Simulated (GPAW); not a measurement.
Planning a run of GPAW 26.7.0 on BaF2 (Frankdicksonite). The input:

```python
import json
import numpy as np
from gpaw.mpi import world
from gpaw.response.g0w0 import G0W0

gw = G0W0('full.gpw',
    filename='gw',
    kpts=[0, 4],
    bands=(10, 14),
    ecut=60,
    nbands=62,
    integrate_gamma='WS',
    ppa=True,
    xc='rALDA',
    fxc_mode='GWG')
gw.calculate()
res = {mode: {k: v for k, v in r.items() if k != 'sigma_eskwn'}
       for mode, r in gw.all_results.items()}

if world.rank == 0:
    with open('result.json', 'w') as f:
        json.dump(res, f, default=lambda x: x.tolist())
```

```sh
mpirun -n 4 gpaw python run.py
```

The stored states that it reads are on a 4×4×4 mesh. The structure is cubic, space group Fm-3m (No. 225). The conventional cell has a = 6.200 Å, b = 6.200 Å, c = 6.200 Å, α = 90.00°, β = 90.00°, γ = 90.00°. Nearest to Ba lie 8 F at 2.68 Å. Nearest to F lie 4 Ba at 2.68 Å. Farther neighbours and most contacts between anions are not listed.

Question: How long will it take on 4 MPI ranks of Arm Neoverse V2, shared host, and how much memory?

It took 30 s; on shared hardware allow 15 s to 61 s. Peak host memory was 2.1 GiB.

The screening grows as filled bands × empty bands × pairs of k points, times the square of the screening basis for the matrix.

[Paths, hosts, dates, memory and timing lines, banners, echoed tables and standing remarks are left out of the program output.]

[Logs are printed without paths, hosts, clocks, repeated set-up lines and the standing remarks that a program may print on its own settings, such as how far it seeks lower states.]

[Runs of the session that timed out or met a known fault of the program may be left out.]

[Hosts, paths, dates, database ids (printed as entryN), source tags and the programs' standing remarks are cut or masked in the printed files.]
